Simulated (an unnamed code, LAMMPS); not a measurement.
# Aqueous H3O+ and Cl-, 0.8 mol of acid per kg of water at 280 K (206 atoms): cheaper and dearer calculations compared

Aim: see how far forces, energy, pressure and gap of aqueous H3O+ and Cl-, 0.8 mol of acid per kg of water at 280 K (206 atoms) move when the settings change, and what each change costs. A setting counts as converged where the r.m.s. difference of forces stays under 1 % of the r.m.s. force.

Method: Kohn-Sham DFT, PBE+D4, PAW (set soft_2), plane waves, in the unnamed code.

This is a report of a sequence of runs, with most program output left out.

### 1. The starting structure

The cell holds 206 atoms: 68 O, 137 H and 1 Cl. Cell: a = 12.740 Å, b = 12.740 Å, c = 12.740 Å, α = 90.0°, β = 90.0°, γ = 90.0°. 67 H2O, 1 H3O+, 1 Cl- placed at random, at 1.01 g/cm³; overlaps pushed apart, then 10 ps at 420 K with Joung-Cheatham ions (J. Phys. Chem. B 112, 9020 (2008)); MMFF94 bonds, angles, torsions, charges and radii (Halgren, J. Comput. Chem. 17, 490 (1996)) in harmonic and 12-6 forms; SPC/E water (Berendsen, Grigera and Straatsma, J. Phys. Chem. 91, 6269 (1987)). Snapshot after 20 ps at 280 K and fixed volume.

Before any run, some limits are plain. The network of contacts between molecules at the start is that of the classical potential that made the cell, and needn't be the one that DFT or experiment would give. The density was typed from a rule of thumb and may lie off the real one at this temperature. Only the Γ point is sampled in the main run, in a cell whose shortest periodic width is 13 Å.

### 2. The classical run that made the cell

A classical potential makes the cell.

This step: classical MD, Joung-Cheatham ions (J. Phys. Chem. B 112, 9020 (2008)); MMFF94 bonds, angles, torsions, charges and radii (Halgren, J. Comput. Chem. 17, 490 (1996)) in harmonic and 12-6 forms; SPC/E water (Berendsen, Grigera and Straatsma, J. Phys. Chem. 91, 6269 (1987)) (LAMMPS 22 Jul 2025 - Update 4).

in.lmp reads:

```
# aqueous H3O+ and Cl-, 0.8 mol of salt per kg of water
units real
atom_style full
boundary p p p
bond_style harmonic
angle_style harmonic
dihedral_style opls
improper_style harmonic
special_bonds lj 0 0 0.5 coul 0 0 0.75
read_data data.lmp
neigh_modify delay 0 every 1 check yes one 4000
comm_modify cutoff 12.0
timestep 0.5
thermo_style custom step time temp pe press density
thermo_modify norm yes
# push overlapping molecules apart
pair_style soft 2.6
pair_coeff * * 0.0
variable a equal ramp(1,60)
fix ad all adapt 1 pair soft a * * v_a
velocity all create 420 785811 mom yes dist gaussian
fix lim all nve/limit 0.03
fix lan all langevin 420 420 50 785812 zero yes
thermo 1000
run 3000 post no
unfix ad
pair_style lj/cut/coul/long 9.0
pair_modify mix arithmetic tail yes
pair_coeff 1 1 0.0763 3.3270   # O
pair_coeff 2 2 0.0100 1.2000   # H
pair_coeff 3 3 0.1553 3.1660   # O
pair_coeff 4 4 0.0000 1.0000   # H
pair_coeff 5 5 0.0128 4.8305   # Cl
kspace_style pppm 1.0e-4
# [... 18 lines left out ...]
compute msd all msd com yes
thermo 5000
fix md all nvt temp 280 280 100
run 20000 post no
print "== T280: mean square displacement over the hold $(c_msd[4]:%.2f) A^2"
unfix md
uncompute msd
write_dump all custom T280.dump id type xs ys zs modify sort id
```

Launch:

```
lmp -in in.lmp -log none -nocite
```

The input also reads data.lmp (atoms, bonds and types; not printed here).

### 3. Plane-wave single point

This run is the reference for what follows, at a cutoff of 420 eV.

input.yaml reads:

```yaml
crystal:
  lattice:
    - [12.74011, 0.0, 0.0]
    - [0.0, 12.74011, 0.0]
    - [0.0, 0.0, 12.74011]
  atoms:
    - { symbol: O, position: [0.84607, 0.72756, 0.87211] }
    - { symbol: H, position: [0.84075, 0.74563, 0.79793] }
    - { symbol: H, position: [0.79087, 0.77022, 0.90743] }
    - { symbol: H, position: [0.83016, 0.65391, 0.87475] }
    - { symbol: O, position: [0.5318, 0.33808, 0.69352] }
    - { symbol: H, position: [0.53463, 0.38833, 0.75375] }
    - { symbol: H, position: [0.47095, 0.28939, 0.7029] }
    - { symbol: O, position: [0.27411, 0.33497, 0.21037] }
    - { symbol: H, position: [0.20213, 0.35176, 0.18394] }
    - { symbol: H, position: [0.32185, 0.39575, 0.19667] }
    - { symbol: O, position: [0.27656, 0.95368, 0.74472] }
    - { symbol: H, position: [0.26663, 0.88649, 0.70538] }
    - { symbol: H, position: [0.27997, 0.01345, 0.69397] }
    - { symbol: O, position: [0.36586, 0.22181, 0.71994] }
    - { symbol: H, position: [0.35653, 0.15985, 0.67266] }
    - { symbol: H, position: [0.31207, 0.21948, 0.77705] }
    - { symbol: O, position: [0.30149, 0.09982, 0.20483] }
    - { symbol: H, position: [0.24057, 0.1234, 0.16131] }
    - { symbol: H, position: [0.31237, 0.15016, 0.26406] }
    - { symbol: O, position: [0.35642, 0.88596, 0.23824] }
    - { symbol: H, position: [0.32961, 0.94407, 0.1928] }
    - { symbol: H, position: [0.29689, 0.83897, 0.25846] }
    - { symbol: O, position: [0.31345, 0.46215, 0.64004] }
    - { symbol: H, position: [0.30207, 0.49747, 0.70921] }
    - { symbol: H, position: [0.34619, 0.39177, 0.65168] }
    - { symbol: O, position: [0.5525, 0.81946, 0.25544] }
    - { symbol: H, position: [0.4797, 0.83908, 0.23362] }
    - { symbol: H, position: [0.6041, 0.86668, 0.21983] }
    - { symbol: O, position: [0.08672, 0.96602, 0.43856] }
    - { symbol: H, position: [0.14719, 0.99943, 0.47582] }
    - { symbol: H, position: [0.05422, 0.01802, 0.38956] }
    - { symbol: O, position: [0.09823, 0.37301, 0.10115] }
    [... 168 atom lines left out ...]
    - { symbol: H, position: [0.02292, 0.11552, 0.23379] }
    - { symbol: H, position: [0.99447, 0.16003, 0.35057] }
    - { symbol: O, position: [0.18788, 0.58532, 0.95257] }
    - { symbol: H, position: [0.14027, 0.52391, 0.94148] }
    - { symbol: H, position: [0.14511, 0.64874, 0.97016] }
    - { symbol: Cl, position: [0.07677, 0.13255, 0.08093] }
kpoints:
  mp_grid: { grid: [1, 1, 1] }
hamiltonian:
  xc: pbe
  dispersion: d4
scf:
  occupations: { method: fixed }
output:
  forces: true
  stress: true
  populations: true
  dos:
    method: { smearing: { sigma: 0.1 } }
    de: 0.1
    projected: { site_lists: { Cl: [Cl], H: [H], O: [O] } }
  eigenvalues: true
  write_density: true
  write_potential: true
  volumetric_format: npy
  elf: true
```

Launch:

```
dft run input.yaml --threads 8 --pin off --max-ram 15872MiB --backend cpu --events-out ev --progress --plain --runs-dir out
```

The job ended after 26 s (8 threads of Arm Neoverse V2, shared host; peak memory 2.9 GiB; 3.2 min of CPU time).

The program notes that the exchange-correlation potential is rough where the density is thin.

The run gave:

| Property | Result |
| --- | --- |
| free energy | -41875.2927 eV |
| free energy per atom | -203.2781 eV/atom |
| SCF cycles | 9 |
| pressure | -2.187 GPa |
| r.m.s. force component | 0.523 eV/Å |
| longest force | 2.599 eV/Å |
| Fermi energy | -2.025 eV |
| gap (highest filled to lowest empty level) | 3.975 eV |
| spilling of the projection | 0.01084 |

The r.m.s. force component of 0.52 eV/Å and the pressure of -2.2 GPa set the scale for the differences below.

### 4. Functional r2SCAN+D4 (500 eV)

The meta-GGA r2SCAN uses the kinetic energy density as well as the density and its gradient. Besides, the parameters of the dispersion term change with the functional and the cutoff goes from 420 to 500 eV.

This step: Kohn-Sham DFT, r2SCAN+D4, PAW (set soft_2), plane waves (unnamed code).

input.yaml, the sections that differ from step 3:

```yaml
hamiltonian:
  xc: r2scan
  dispersion: d4
output:
  forces: true
  stress: true
  populations: true
  dos:
    method: { smearing: { sigma: 0.15 } }
    de: 0.1
    projected: { site_lists: { Cl: [Cl], H: [H], O: [O] } }
  eigenvalues: true
# crystal, kpoints, scf: as in step 3
```

It took 51 s on 8 threads; peak memory 5.9 GiB; 6.6 min of CPU time.

Forces differ from the reference by 265 meV/Å r.m.s., 51 % of their size; the pressure by -1.9 GPa and the gap by +0.63 eV. It took 51 s and 9 cycles; the reference's time can't be set against it, since the two runs asked for unlike analyses.

### 5. Dispersion D3(BJ)+ATM

One dispersion term is swapped for another; the reference holds D4. Such a term doesn't depend on the density, so the levels stay.

This step: Kohn-Sham DFT, PBE+D3(BJ) with three-body term, PAW (set soft_2), plane waves (unnamed code).

input.yaml, as its differences from that of step 4:

```diff
@@ -10,4 +10,4 @@
 hamiltonian:
-  xc: r2scan
-  dispersion: d4
+  xc: pbe
+  dispersion: d3bjatm
 scf:
@@ -19,3 +19,3 @@
   dos:
-    method: { smearing: { sigma: 0.15 } }
+    method: { smearing: { sigma: 0.08 } }
     de: 0.1
```

The job ended after 24 s (8 threads; peak memory 2.9 GiB).

Forces differ from the reference by 5.8 meV/Å r.m.s., 1.1 % of their size.

### 6. Cutoff 250 eV

The basis is cut, and this run measures the price in accuracy. It goes from 420 to 250 eV.

This step: Kohn-Sham DFT, PBE+D4, PAW (set soft_2), plane waves (unnamed code).

input.yaml, the sections that differ from step 5:

```yaml
hamiltonian:
  xc: pbe
  dispersion: d4
output:
  forces: true
  stress: true
  populations: true
  dos:
    method: { smearing: { sigma: 0.15 } }
    de: 0.1
    projected: { site_lists: { Cl: [Cl], H: [H], O: [O] } }
  eigenvalues: true
basis:
  ecutwfc: "250 eV"
# crystal, kpoints, scf: as in step 5
```

Run time: 16 s. Hardware: 8 threads; peak memory 1.6 GiB; 2 min of CPU time.

The program notes that the cutoff lies under the one recommended for these potentials.

Forces differ from the reference by 138 meV/Å r.m.s., 26 % of their size, far over a tolerance of 1 %; the energy by +664 meV/atom, the pressure by -1.4 GPa and the gap by -0.15 eV. The setting is coarser than the default on purpose.

### 7. Own harder PAW set (930 eV)

Another set of potentials is tried, to see how much of the result hangs on them. Both sets freeze the same number of core electrons. Besides, the cutoff goes from 420 to 930 eV.

This step: Kohn-Sham DFT, PBE+D4, PAW (dft set), plane waves (unnamed code).

input.yaml, the sections that differ from step 6:

```yaml
hamiltonian:
  xc: pbe
  dispersion: d4
  pseudopotentials: { kind: paw, source: dft }
output:
  forces: true
  stress: true
  populations: true
  dos:
    method: { smearing: { sigma: 0.1 } }
    de: 0.1
    projected: { site_lists: { Cl: [Cl], H: [H], O: [O] } }
  eigenvalues: true
# crystal, kpoints, scf: as in step 6
# basis: removed
```

Wall time 84 s (8 threads); peak memory 9.1 GiB.

Keys that differ from the reference: hamiltonian.pseudopotentials.kind = "paw" and hamiltonian.pseudopotentials.source = "dft".

Forces differ from the reference by 12 meV/Å r.m.s., 2.3 % of their size; the pressure by -0.061 GPa and the gap by +0.0059 eV. It took 84 s and 11 cycles; the reference's time can't be set against it, since the two runs asked for unlike analyses.

### 8. K-mesh 2×2×2

Large cells are often run on few k-points; this run checks whether the reference had enough.

This step: Kohn-Sham DFT, PBE+D4, PAW (set soft_2), plane waves (unnamed code).

input.yaml, as its differences from that of step 7:

```diff
@@ -8,3 +8,3 @@
 kpoints:
-  mp_grid: { grid: [1, 1, 1] }
+  mp_grid: { grid: [2, 2, 2] }
 hamiltonian:
@@ -12,3 +12,2 @@
   dispersion: d4
-  pseudopotentials: { kind: paw, source: dft }
 scf:
```

The job ended after 4.2 min (8 threads; peak memory 12 GiB; 27 min of CPU time).

The program notes that it cut back its work space to fit the memory limit.

Forces differ from the reference by 0.36 meV/Å r.m.s., 0.069 % of their size, well within a tolerance of 1 %. It took 4.2 min and 9 cycles; the reference's time can't be set against it, since the two runs asked for unlike analyses.

### 9. Functional BLYP+D4

BLYP pairs Becke exchange with LYP correlation, a common choice for molecules and liquids; it tends to underbind solids. Besides, the parameters of the dispersion term change with the functional.

This step: Kohn-Sham DFT, BLYP+D4, PAW (set soft_2), plane waves (unnamed code).

input.yaml, as its differences from that of step 8:

```diff
@@ -8,5 +8,5 @@
 kpoints:
-  mp_grid: { grid: [2, 2, 2] }
+  mp_grid: { grid: [1, 1, 1] }
 hamiltonian:
-  xc: pbe
+  xc: blyp
   dispersion: d4
```

Wall time 49 s (8 threads); peak memory 2.9 GiB; 6.3 min of CPU time.

Forces differ from the reference by 48 meV/Å r.m.s., 9.1 % of their size; the pressure by +0.12 GPa and the gap by +0.019 eV. It took 49 s and 19 cycles; the reference's time can't be set against it, since the two runs asked for unlike analyses.

### 10. Cutoff 600 eV

A higher cutoff tests whether the basis of the reference is converged. It goes from 420 to 600 eV.

This step: Kohn-Sham DFT, PBE+D4, PAW (set soft_2), plane waves (unnamed code).

input.yaml, the sections that differ from step 9:

```yaml
hamiltonian:
  xc: pbe
  dispersion: d4
output:
  forces: true
  stress: true
  populations: intrinsic
  dos:
    method: { smearing: { sigma: 0.15 } }
    de: 0.1
    projected: { site_lists: { Cl: [Cl], H: [H], O: [O] } }
  eigenvalues: true
basis:
  ecutwfc: "600 eV"
# crystal, kpoints, scf: as in step 9
```

The job ended after 38 s (8 threads; peak memory 4.6 GiB; 4.8 min of CPU time).

Forces differ from the reference by 8.4 meV/Å r.m.s., 1.6 % of their size, over a tolerance of 1 %; the energy by -4.6 meV/atom and the pressure by -0.059 GPa. It took 38 s and 9 cycles; the reference's time can't be set against it, since the two runs asked for unlike analyses. This is the tighter run, so the reference isn't converged in this setting (nor is this run shown to be).

### 11. Functional revPBE+D4

This functional strengthens the gradient correction of exchange, which tends to weaken binding against PBE. Besides, the parameters of the dispersion term change with the functional.

This step: Kohn-Sham DFT, revPBE+D4, PAW (set soft_2), plane waves (unnamed code).

input.yaml, the sections that differ from step 10:

```yaml
hamiltonian:
  xc: revpbe
  dispersion: d4
output:
  forces: true
  stress: true
  populations: true
  dos:
    method: { smearing: { sigma: 0.1 } }
    de: 0.1
    projected: { site_lists: { Cl: [Cl], H: [H], O: [O] } }
  eigenvalues: true
# crystal, kpoints, scf: as in step 10
# basis: removed
```

The job ended after 24 s (8 threads; peak memory 2.9 GiB).

Forces differ from the reference by 57 meV/Å r.m.s., 11 % of their size; the pressure by +0.094 GPa and the gap by +0.23 eV.

### 12. The ladder side by side

Each row is set against the plane-wave reference (Kohn-Sham DFT, PBE+D4, PAW (set soft_2), plane waves; r.m.s. force component 0.523 eV/Å). Energies are set beside the reference only for runs with its functional, potentials and electron count. The program adds a Pulay correction for the finite basis to its stress, so pressure follows the cutoff otherwise than in a code without one. Times are for 8 threads of Arm Neoverse V2, shared host. The reference's time includes ELF and grids, which some other runs skip.

| run | Δ force, r.m.s. (meV/Å) | share of r.m.s. force (%) | Δ energy (meV/atom) | Δ pressure (GPa) | Δ gap (eV) | cycles | time | host memory (GiB) |
| --- | --- | --- | --- | --- | --- | --- | --- | --- |
| reference | - | - | - | - | - | 9 | 26 s | 2.9 |
| functional r2SCAN+D4 (500 eV) | 265 | 50.7 | - | -1.92 | 0.627 | 9 | 51 s | 5.9 |
| dispersion D3(BJ)+ATM | 5.82 | 1.11 | - | 0.0184 | 0 | 9 | 24 s | 2.9 |
| cutoff 250 eV | 138 | 26.4 | 664 | -1.37 | -0.149 | 10 | 16 s | 1.6 |
| own harder PAW set (930 eV) | 11.8 | 2.26 | - | -0.0613 | 0.0059 | 11 | 84 s | 9.1 |
| k-mesh 2×2×2 | 0.363 | 0.0694 | -6.0e-4 | -8.0e-4 | 7.0e-4 | 9 | 4.2 min | 12 |
| functional BLYP+D4 | 47.5 | 9.08 | - | 0.118 | 0.0194 | 19 | 49 s | 2.9 |
| cutoff 600 eV | 8.45 | 1.62 | -4.62 | -0.0586 | 7.0e-4 | 9 | 38 s | 4.6 |
| functional revPBE+D4 | 56.9 | 10.9 | - | 0.0938 | 0.227 | 9 | 24 s | 2.9 |

[end of part 1 of 2]

[Logs are printed without paths, hosts, clocks, repeated set-up lines and the standing remarks that a program may print on its own settings, such as how far it seeks lower states.]

[Hosts, paths, dates, database ids (printed as entryN), source tags and the programs' standing remarks are cut or masked in the printed files.]

[The MMFF94 radii named for the starting cell were scaled by 0.96; in molecules described by MMFF94, hydrogen bound to N, O or S took a small fixed 12-6 site in their place.]
